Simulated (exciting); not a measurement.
Two BSE runs for the Sr L₃ edge of SrHfO3, space group Pm-3m. Run A: exciting, all-electron LAPW+lo, LDA, exchange and screened direct term (singlet BSE), 3×3×3 shifted k points, 35 conduction bands, |G+q| up to 3 bohr⁻¹ (2 in the exchange term), full RPA screening with nempty = 61, Lorentzian half width 0.69 eV. Run B has a fault in its input.

Energy from the Kohn–Sham onset, core level to the lowest empty state found on the meshes used; one zero for both, scaled to A's maximum:

```
E (eV)     A     B
  -8.0  0.01  0.00
  -7.5  0.01  0.00
  -7.0  0.02  0.00
  -6.5  0.02  0.00
  -6.0  0.03  0.00
  -5.5  0.03  0.00
  -5.0  0.04  0.00
  -4.5  0.05  0.00
  -4.0  0.07  0.00
  -3.5  0.11  0.00
  -3.0  0.17  0.00
  -2.5  0.31  0.00
  -2.0  0.62  0.00
  -1.5  0.99  0.00
  -1.0  0.77  0.00
  -0.5  0.43  0.00
   0.0  0.28  0.01
   0.5  0.20  0.01
   1.0  0.15  0.01
   1.5  0.13  0.02
   2.0  0.11  0.01
   2.5  0.10  0.01
   3.0  0.09  0.00
   3.5  0.08  0.00
   4.0  0.07  0.00
   4.5  0.06  0.00
   5.0  0.05  0.00
   5.5  0.04  0.00
   6.0  0.04  0.00
   6.5  0.04  0.00
   7.0  0.04  0.00
   7.5  0.04  0.00
   8.0  0.05  0.00
   8.5  0.05  0.00
   9.0  0.06  0.00
   9.5  0.07  0.00
  10.0  0.08  0.00
  10.5  0.09  0.00
  11.0  0.10  0.00
  11.5  0.11  0.00
  12.0  0.11  0.00
  12.5  0.09  0.00
  13.0  0.08  0.00
  13.5  0.08  0.00
  14.0  0.07  0.00
  14.5  0.07  0.00
  15.0  0.08  0.00
  15.5  0.09  0.00
  16.0  0.11  0.00
  16.5  0.13  0.00
  17.0  0.13  0.00
  17.5  0.13  0.00
  18.0  0.11  0.00
  18.5  0.10  0.00
  19.0  0.09  0.00
  19.5  0.08  0.00
  20.0  0.07  0.00
  20.5  0.06  0.00
  21.0  0.06  0.00
  21.5  0.07  0.00
  22.0  0.07  0.00
  22.5  0.07  0.00
```

**Question.** What most likely went wrong in run B?

Far too few conduction bands in the BSE (conduction bands from 35 to 1). The spectrum differs from run A by 99 % r.m.s. The highest maximum lies at 1.6 eV (0.02), against -1.4 eV (1.00). The first bright state moves from -1.59 to -0.38 eV. Transitions to the missing bands are absent and can't mix into the lines that are left. Other settings could leave a like mark; this is the change that was made.

Wall times in the study that this comes from, which may hold more runs than are used here (exciting, LDA, LAPW, SrHfO3, 5 atoms), on shared hosts:

| run | k-mesh | empty bands | hardware | runs | wall time |
| --- | --- | --- | --- | --- | --- |
| SCF | 4×4×4 | – | 2 MPI ranks of Arm Neoverse V1 | 3 | 1.7 min each |
| core-level BSE | 3×3×3 | 35 | 2 MPI ranks of Arm Neoverse V1 | 2 | 17 to 18 min each |
| independent-particle core spectrum, from stored matrix elements | 3×3×3 | 35 | 2 threads of Arm Neoverse V1 | 1 | 3 s |
| core-level BSE without the direct term, from stored matrix elements | 3×3×3 | 35 | 2 threads of Arm Neoverse V1 | 1 | 58 s |
| core-level BSE, from stored matrix elements (altered settings) | 3×3×3 | 1 | 2 MPI ranks of Arm Neoverse V1 | 1 | 1.8 min |

Each time is that of one step. Some steps read the files of earlier runs, which need not all be listed here.

[Banner, clock and machine lines of the logs are left out without a mark of their own.]

[Logs are printed without paths, hosts, clocks, repeated set-up lines and the standing remarks that a program may print on its own settings, such as how far it seeks lower states.]

[Hosts, paths, dates, database ids (printed as entryN), source tags and the programs' standing remarks are cut or masked in the printed files.]
